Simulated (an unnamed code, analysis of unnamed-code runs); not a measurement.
# V_N-Be_Ga in GaN (F-43m), charge −1, part 2 of 2

Wanted: the geometry of V_N-Be_Ga at charge −1 in GaN (F-43m), and the states that it brings. We take a cell of 54 host atoms with 1 site emptied and 1 Be put on a site of the host.

unnamed code; plane-wave PAW DFT, PBE; relaxation and single points of a defect supercell at fixed charge in a uniform background.

So far: Starting point; Geometry, PBE.

### 3. Single point on the relaxed structure

Level of this step: plane-wave PAW DFT, PBE; single point of a charged defect supercell on the structure relaxed with PBE; PAW set soft_1 (unnamed code).

The relaxed structure is kept and the sampling changed to a 2×2×2 shifted mesh. This run also reports how far each state near the gap is spread, and the spin density at the nuclei.

The sampling is now a 2×2×2 shifted mesh.

qm1_M1.point/input.yaml

```yaml
crystal:
  checkpoint: "../qm1_M1.relax_smeared.run"
  host: checkpoint
total_charge: -1
basis:
  ecutwfc: 420
  xc_grid: 2
hamiltonian:
  xc: pbe
  pseudopotentials: { kind: paw, paw: { folder: soft_1 } }
kpoints:
  mp_grid: { grid: [2, 2, 2], shift: [0.5, 0.5, 0.5] }
magnetization:
  spin_polarized: true
  initial_magnetization: 1
  spin_locking: { lock_magnetization: hard }
scf:
  occupations: { method: fermi_dirac, width: 0.01 }
  max_iter: 60
output:
  forces: true
  eigenvalues: true
  charged_corrections:
    epsilon: 6.0
    static_epsilon: 10.56
    defect_position: [0.375, 0.541667, 0.375]
  eigenstates: { localisation: true }
  populations: true
  efg: {}
  band_densities: [{ bands: [v1, v1] }, { bands: [c1, c1] }]
  write_density: true
  write_potential: true
  volumetric_format: npy
  elf: true
checkpoint:
  read: "../qm1_M1.relax_smeared.run"
  write: "../qm1_M1.point.run"
  compress: false
  write_wavefunctions: false
  write_every: 100000
```

Started as:

```bash
$ dft run input.yaml --threads 4 --pin off --max-ram 11304MiB --backend cpu --events-out ev --progress --plain --runs-dir out
```

Numbers of over 12 decimals in the logs are rounded to 6 here.

Output:

```text
[...]
Warning: the atoms were moved onto the symmetric positions of the space group found under crystal.symmetry.tolerance 1.0e-5 (fractional; [...]
Warning: at least one further symmetry operation maps every atom of the structure, as the run holds it, onto an atom to within 2.07e-5 (fractional), and is not used: no operation is sought that the atoms, as the run holds them, miss by more than 2.00e-5, [...]
Warning: crystal.symmetry: narrowed to the stabiliser of the k-point mesh — unitary ops 2 → 1; [...]
Warning: checkpoint.read: the run can stay near the saved state's solution: 22 site(s) moved relative to the saved geometry (max |Δs| = 2.572e-6 fractional); [...]
crystal.checkpoint: the structure is that of <dir>, a `relax` run, at its step 7: its result, under pbe at a charge of -1 e; 53 atoms read, 0 with a starting moment; crystal.structure_sha256 for this input is
[...]
Crystal: 53 atoms, lattice volume = 635.339 Å³
Basis set: ecut = 420 eV, 12387 PW (Γ), exchange–correlation on 144×144×144 points (8 copies of the dense FFT grid, shifted against one another)
Bands: 289, of which v1, the nominal top of the filled ones, is band 236 counted from 1 (235 counted from 0)
Symmetry: 1 space group operations
k-points: 4 of 8 (time reversal used)
[...]
Starting moments: Σ|m| = 1 μB on 53 of 53 sites; this step starts from the density that it was given
[...]
iter 1 solved again at ethr=2.30e-4 eV; its pass at ethr=3.10e-3 eV (dr2=1.08e0 eV) is discarded
[...]
SCF iter  10: F=-108446.355469 eV  HF=-108446.355469 eV  |F-HF|=3.62e-8  |Δ(HF+E_count)|=   2.66e-8  Δρ=1.20e-6 (↑1.18e-6 ↓1.20e-6)  dr2=3.54e-8  dr2_m=1.62e-10  M=1.000 μB ∫|m|=1.059 μB  ethr=2.09e-11  ⟨swp⟩=6.6  Hψ=11979  notcnv=0
SCF 1 converged in 10 iterations: F = -108446.355469 eV  dr2 = 3.54e-8
[...]
SCF converged after 10 iterations
Stability checked in part: among states of this total moment the steps that led to this state did not find it unstable. No probe was made; neither looks for a lower state of another moment (fixed_total_moment; see scf.lower_state_search)
Magnetization: 1.0000 μB (236.0000 up, 235.0000 down)
Absolute magnetization: 1.0176 μB (∫|ρ↑−ρ↓|, with the PAW one-centre terms)
[...]
Per-site moments (μB) at R_I (Å): [(0.0013484, 0.811070), (0.00998415, 0.808622), (0.00344912, 0.813380), [... 50 left out ...]
Free energy (F): -108446.355469 eV
[...]
Internal energy: -108446.355443 eV  (E = F + TS)
E sigma→0 (E₀):  -108446.355456 eV
Entropy (-TS):   -0.000025 eV (-0.000 meV/atom)
Fermi energy:    11.493875 (↑ 11.816355, ↓ 10.342479) eV
[...]
--- Forces (eV/Å), atoms counted from 1 ---
  atom   1  Ga     0.02236530     0.00500197     0.02239914
  atom   2  N     -0.02475752     0.08633488    -0.02476111
  [... 12 atoms left out ...]
  atom  15  Ga    -0.07339857     0.19541141    -0.06964679
  atom  16  N      0.04214703    -0.04028507     0.04244147
  [... 10 atoms left out ...]
  atom  27  Ga     0.47257894     0.56853945     0.47248106
  atom  28  Ga    -0.60034283    -0.49718022     0.37119075
  [... 1 atom left out ...]
  atom  30  Ga    -0.06965995     0.19538387    -0.07339568
  atom  31  N      0.04256423    -0.04026264     0.04207167
  atom  32  Be    -0.14953311     0.09475691    -0.14958522
  atom  33  N      0.07131242    -0.04928789     0.07125699
  [... 10 atoms left out ...]
  atom  44  Ga     0.37150077    -0.49739537    -0.60072630
  [... 3 atoms left out ...]
  atom  48  Ga    -0.11658291     0.08353032    -0.19224847
  [... 5 atoms left out ...]
  max |Σ_I F_I| component: 3.53e-5 eV/Å
--- PAW observables at the nuclei: V_zz in 10²¹ V/m², potentials from the cell's mean, atoms counted from 1 ---
  [... 28 lines on atoms farther from the defect left out ...]
  atom  15  Ga V_zz =    +1.742181   η = 0.4201   by run symmetry: allowed
            electrostatic potential = -4133.608777 V   contact ρ = 191515.398013 e/Å³   contact ρ_s (e/Å³): all electrons +0.398917, valence +0.396357
  atom  16  N  V_zz =    -1.645754   η = 0.5418   by run symmetry: allowed
[...]
atom  27  Ga V_zz =    +6.388713   η = 0.0200   by run symmetry: allowed
[...]
atom  28  Ga V_zz =    +5.904864   η = 0.0626   by run symmetry: allowed
[...]
atom  30  Ga V_zz =    +1.742403   η = 0.4200   by run symmetry: allowed
[...]
atom  31  N  V_zz =    -1.645893   η = 0.5416   by run symmetry: allowed
[...]
atom  32  Be V_zz =    +1.234615   η = 0.0056   by run symmetry: allowed
[...]
atom  33  N  V_zz =    -1.592081   η = 0.5767   by run symmetry: allowed
[...]
atom  44  Ga V_zz =    +5.910825   η = 0.0624   by run symmetry: allowed
[...]
atom  48  Ga V_zz =    +1.711992   η = 0.4674   by run symmetry: allowed
[...]
--- Charged-cell corrections in eV (Makov–Payne, q = -1.000 e, ε = 6.000 of the electrons, 10.560 with the ions) ---
[...]
E_corr1          = +0.403158  (monopole, q²α_M/2εL)
  F Makov-Payne    = n/a  (the rows are of the electrons' constant alone; dft place-levels tells what screens the charge)
[...]
--- Band table (eV; the first three rows and the last of 8) ---
[...]
[... further k-points left out ...]
--- Löwdin populations: 53 sites ---
  site symbol       q [e]    m [muB]
     0     Ga     12.2436     0.0071
     1      N      5.7618     0.0116
  [... 12 atoms left out ...]
    14     Ga     12.2539     0.0077
    15      N      5.9666     0.0133
  [... 10 atoms left out ...]
    26     Ga     12.4837     0.0850
    27     Ga     12.4965     0.1219
  [... 1 atom left out ...]
    29     Ga     12.2539     0.0077
    30      N      5.9666     0.0133
    31     Be      0.4539     0.0047
    32      N      5.9662     0.0099
  [... 10 atoms left out ...]
    43     Ga     12.4964     0.1219
  [... 3 atoms left out ...]
    47     Ga     12.2558     0.0096
  [... 5 atoms left out ...]
  spilling = 0.001913 (of n_electrons = 471.000000)
--- Band densities, each state counted as filled ---
  window                                       electrons  max residual (eV)  cut levels
  bands: [v1, v1]                    1.000000 + 1.000000             9.2e-5           0
  bands: [c1, c1]                    1.000000 + 1.000000             8.5e-5           0
```

Elapsed: 2.8 min, on 4 threads of Arm Neoverse V1, shared host; peak memory 3.9 GiB.

Under PBE at a 2×2×2 shifted mesh the largest force component on this structure is 0.60 eV/Å, so it isn't at rest in these settings.

From eigenstates.tsv, first k-point; energies on the run's zero. The participation number counts the atoms that a state is spread over, of 53; bands count from 0.

```csv
spin,band,energy (eV),occupation,participation,largest share on,share
down,229,8.169,1.00,28.8,N16,0.08
down,230,8.308,1.00,31.5,N2,0.06
down,231,8.332,1.00,29.1,N53,0.06
down,232,8.681,1.00,31.9,N41,0.04
down,233,8.684,1.00,30.7,N33,0.05
down,234,9.014,1.00,13.2,Ga28,0.14
down,235,11.246,0.00,49.6,Ga27,0.04
down,236,12.071,0.00,16.4,Ga27,0.18
down,237,12.418,0.00,12.0,Ga28,0.17
down,238,12.897,0.00,49.3,Ga52,0.04
down,239,12.975,0.00,47.6,Be32,0.04
up,230,8.290,1.00,31.5,N2,0.06
up,231,8.311,1.00,29.2,N53,0.06
up,232,8.659,1.00,31.9,N41,0.04
up,233,8.666,1.00,30.5,N33,0.05
up,234,8.881,1.00,14.4,Ga28,0.13
up,235,11.196,1.00,48.7,Ga27,0.05
up,236,11.958,0.00,16.0,Ga27,0.19
up,237,12.237,0.00,11.0,Ga28,0.18
up,238,12.850,0.00,49.5,Ga52,0.03
up,239,12.922,0.00,48.0,Be32,0.04
up,240,12.977,0.00,48.3,Ga52,0.03
```

Valence electrons by atom (Löwdin), nearest atoms first, with the excess over far atoms of the same element, which can also hold differences between inequivalent host sites (the log counts sites from 0):

```csv
atom,distance from the centre (Å),electrons,excess
Be32,1.40,0.454,-
N31,2.35,5.967,0.208
N16,2.36,5.967,0.208
N33,2.36,5.966,0.208
Ga27,2.47,12.484,0.235
Ga44,2.47,12.496,0.248
Ga28,2.48,12.496,0.248
Ga30,3.30,12.254,0.005
```

The atoms' spheres hold 0.44 of the 1 μB, none over 0.03 μB.

Contact couplings A = (2/3) μ0 ge μB gN μN ρs / (2S h), for each element's most abundant magnetic isotope:

```csv
atom,isotope,distance from the centre (Å),contact spin density (e/Å³),A (MHz)
Ga44,69Ga,2.47,5.23,833.4
Ga28,69Ga,2.48,5.23,833.3
Ga27,69Ga,2.47,2.61,416.6
Ga7,69Ga,5.17,1.73,276.3
Ga9,69Ga,5.18,1.04,166.2
Ga25,69Ga,5.17,1.04,166.2
Ga3,69Ga,4.04,0.905,144.3
Ga19,69Ga,4.03,0.905,144.3
Ga42,69Ga,4.06,0.455,72.5
Ga11,69Ga,4.07,0.455,72.5
```

Spin density in the bc plane at fractional x = 0.375, through the centre, with atoms of Ga and N within 0.45 Å of it.

Ten even steps from '0' (-0.38 × 1e-2 e/Å³) to '9' (2.91 × 1e-2 e/Å³), each cell a mean:
```
111111111122111111111111121
111111111122211111111111122
111111111111111111111111111
111111111111111111111111111
123421111244311111122111111
126841111258521111123211111
113531111126521111111111111
111111220121111111111111111
111111351043111111111111111
111112478787421111111111111
111111358998531111111111111
111111234566432111111111111
133111223333221111123211111
124411233332111111113421111
112421123443211111111321111
111111110255322221111111111
111111111146432222111111111
111111111224432222111111111
111111111111222211111111111
111111111122111111101111111
112211111147411111112211111
123321111137621111125521111
112321111113321111112321111
111111111111111111111111110
```
Columns run along b (9.6 Å), rows up along c (9.6 Å). Atoms in or near the plane, at fractional coordinates: Ga at (0.00, 0.00), N at (0.08, 0.08), Ga at (0.00, 0.33), N at (0.08, 0.42), Ga at (0.99, 0.67), N at (0.08, 0.75), Ga at (0.33, 0.00), N at (0.42, 0.09), Ga at (0.33, 0.34), Ga at (0.33, 0.66), N at (0.42, 0.75), Ga at (0.67, 0.01), N at (0.75, 0.10), N at (0.75, 0.41) and more.

ELF of down spins in the bc plane at fractional x = 0.375, through the centre, with atoms of Ga and N within 0.45 Å of it. It is the smooth field of the valence electrons, not physical close to the nuclei.

Ten even steps from '0' (0.03) to '9' (0.87), each cell a mean:
```
012454210012343210012333210
111111111112110111112110111
443210013333210013443210013
898741015888631025898731025
888873115888873115887873125
786796213786796213786795213
378896211378897211378896211
026885200026886200026885200
012343210012454210012443210
111111121112221111112111111
443200123222210013333200013
888631135554420025787630025
888873235787630037988863125
786795222478741027985685223
378896211236742015998796211
026886200023531001389986200
012443210012320011014765210
111111111112210025642222111
343210013444310037998510012
788741015898741026999951014
888884115887874115886884114
686696213696796212686696212
268897211268897211268896211
026886200025886200024775200
```
Columns run along b (9.6 Å), rows up along c (9.6 Å). Atoms in or near the plane, at fractional coordinates: Ga at (0.00, 0.00), N at (0.08, 0.08), Ga at (0.00, 0.33), N at (0.08, 0.42), Ga at (0.99, 0.67), N at (0.08, 0.75), Ga at (0.33, 0.00), N at (0.42, 0.09), Ga at (0.33, 0.34), Ga at (0.33, 0.66), N at (0.42, 0.75), Ga at (0.67, 0.01), N at (0.75, 0.10), N at (0.75, 0.41) and more.

ELF in the bc plane at fractional x = 0.375, through the centre, with atoms of Ga and N within 0.45 Å of it. It is the smooth field of the valence electrons, not physical close to the nuclei.

Values, 13 rows by 16 columns, each cell a mean:
```
0.11 0.22 0.31 0.25 0.17 0.09 0.18 0.27 0.26 0.18 0.12 0.14 0.23 0.25 0.20 0.14
0.51 0.48 0.25 0.07 0.20 0.44 0.49 0.33 0.09 0.13 0.42 0.53 0.43 0.16 0.09 0.32
0.76 0.70 0.71 0.28 0.22 0.67 0.74 0.72 0.43 0.17 0.54 0.77 0.71 0.59 0.19 0.36
0.43 0.71 0.79 0.43 0.16 0.30 0.67 0.74 0.66 0.21 0.21 0.59 0.72 0.76 0.27 0.15
0.09 0.31 0.46 0.32 0.13 0.05 0.25 0.49 0.44 0.19 0.05 0.15 0.40 0.47 0.24 0.08
0.31 0.30 0.15 0.13 0.29 0.26 0.27 0.25 0.11 0.15 0.25 0.27 0.24 0.11 0.11 0.25
0.77 0.75 0.56 0.21 0.34 0.55 0.57 0.44 0.12 0.17 0.62 0.77 0.70 0.39 0.13 0.40
0.60 0.67 0.78 0.41 0.22 0.33 0.57 0.52 0.19 0.17 0.64 0.79 0.59 0.73 0.26 0.23
0.14 0.49 0.67 0.39 0.11 0.07 0.27 0.41 0.19 0.12 0.17 0.54 0.78 0.71 0.28 0.07
0.16 0.21 0.18 0.14 0.18 0.17 0.23 0.24 0.10 0.18 0.51 0.45 0.32 0.25 0.17 0.18
0.65 0.67 0.42 0.11 0.23 0.62 0.70 0.55 0.19 0.17 0.65 0.85 0.78 0.39 0.10 0.32
0.69 0.64 0.75 0.40 0.21 0.57 0.71 0.71 0.57 0.20 0.41 0.72 0.58 0.73 0.26 0.27
0.25 0.65 0.77 0.48 0.13 0.15 0.52 0.74 0.63 0.19 0.09 0.34 0.68 0.70 0.28 0.09
```
Columns run along b (9.6 Å), rows up along c (9.6 Å). Atoms in or near the plane, at fractional coordinates: Ga at (0.00, 0.00), N at (0.08, 0.08), Ga at (0.00, 0.33), N at (0.08, 0.42), Ga at (0.99, 0.67), N at (0.08, 0.75), Ga at (0.33, 0.00), N at (0.42, 0.09), Ga at (0.33, 0.34), Ga at (0.33, 0.66), N at (0.42, 0.75), Ga at (0.67, 0.01), N at (0.75, 0.10), N at (0.75, 0.41) and more.

From the caveats of place-levels on the PBE run of this state at a 2×2×2 shifted mesh, each cut to its opening words:

- charge −1 (1 μB): it parts from the run at its places by a charge that spreads by about 2.1 Å along one vector (1.4 Å or more is wide), by its potential at epsilon 6, taken for [...]
- charge −1 (1 μB): the host's ions (past the first shell or, of a walk that freed a part, those that it held) aren't shown at rest: they stand up to 0.060 Å off their sites, 1.65 [...]
- charge −1 (1 μB): its displacements don't fall off away from the defect: farther atoms stand 0.018 Å off the host's places
- charge −1 (1 μB): its moments are held at its close (magnetization.spin_locking), by a field of 0.248 eV a Bohr magneton, and its energy and levels are of the state that this [...]

### 4. Outcome

* charge: −1
* total moment: 1.00 μB, locked in the input
* energy gained in the first finished relaxation of this state as set up: 2.13 eV, from the randomly displaced start
* largest displacement from the ideal sites: 0.42 Å
* atoms nearest to the centre: Be 1.40, N 2.35, N 2.36, N 2.36, Ga 2.47, Ga 2.47, Ga 2.48 Å
* states at the filling edge: highest filled above lowest empty

In words: At charge −1 the cell relaxes by 2.13 eV from its start (a figure that depends in part on that start) in its first finished relaxation; after the last one (PBE) atoms stand up to 0.42 Å from the ideal sites. place-levels (PBE) holds charge −1 at 1 μB. The energy fell by 2.130 eV from the randomly displaced start; against the sites as typed, Be32 ends farthest off, by 0.42 Å, once the mean shift is taken out. Against a neutral run at the same places, place-levels reads the difference in charge as wide (2.08 Å where it is widest against the cell, wide from 1.36 Å); the carrier so read can be that of either run. Under PBE at a 2×2×2 shifted mesh, the highest filled level lies above the lowest empty one, over k-points or spin channels, under a smearing of 0.01 eV. Under PBE the spin or a carrier reads as spread out; as far as it is, those hyperfine couplings shrink as the cell grows and aren't those of a centre alone. Keep in mind: PBE makes the gap too small and tends to spread out bound carriers; force components of up to 0.60 eV/Å remain in a run at the final settings.

[Logs are printed without paths, hosts, clocks, repeated set-up lines and the standing remarks that a program may print on its own settings, such as how far it seeks lower states.]

[Hosts, paths, dates, database ids (printed as entryN), source tags and the programs' standing remarks are cut or masked in the printed files.]

[A defect's name tells the site on which it was built; relaxed atoms can leave that site.]

[For some hosts the program warned that the k-mesh of the response run may be too coarse for force constants and the static dielectric constant; such warnings are not shown here.]
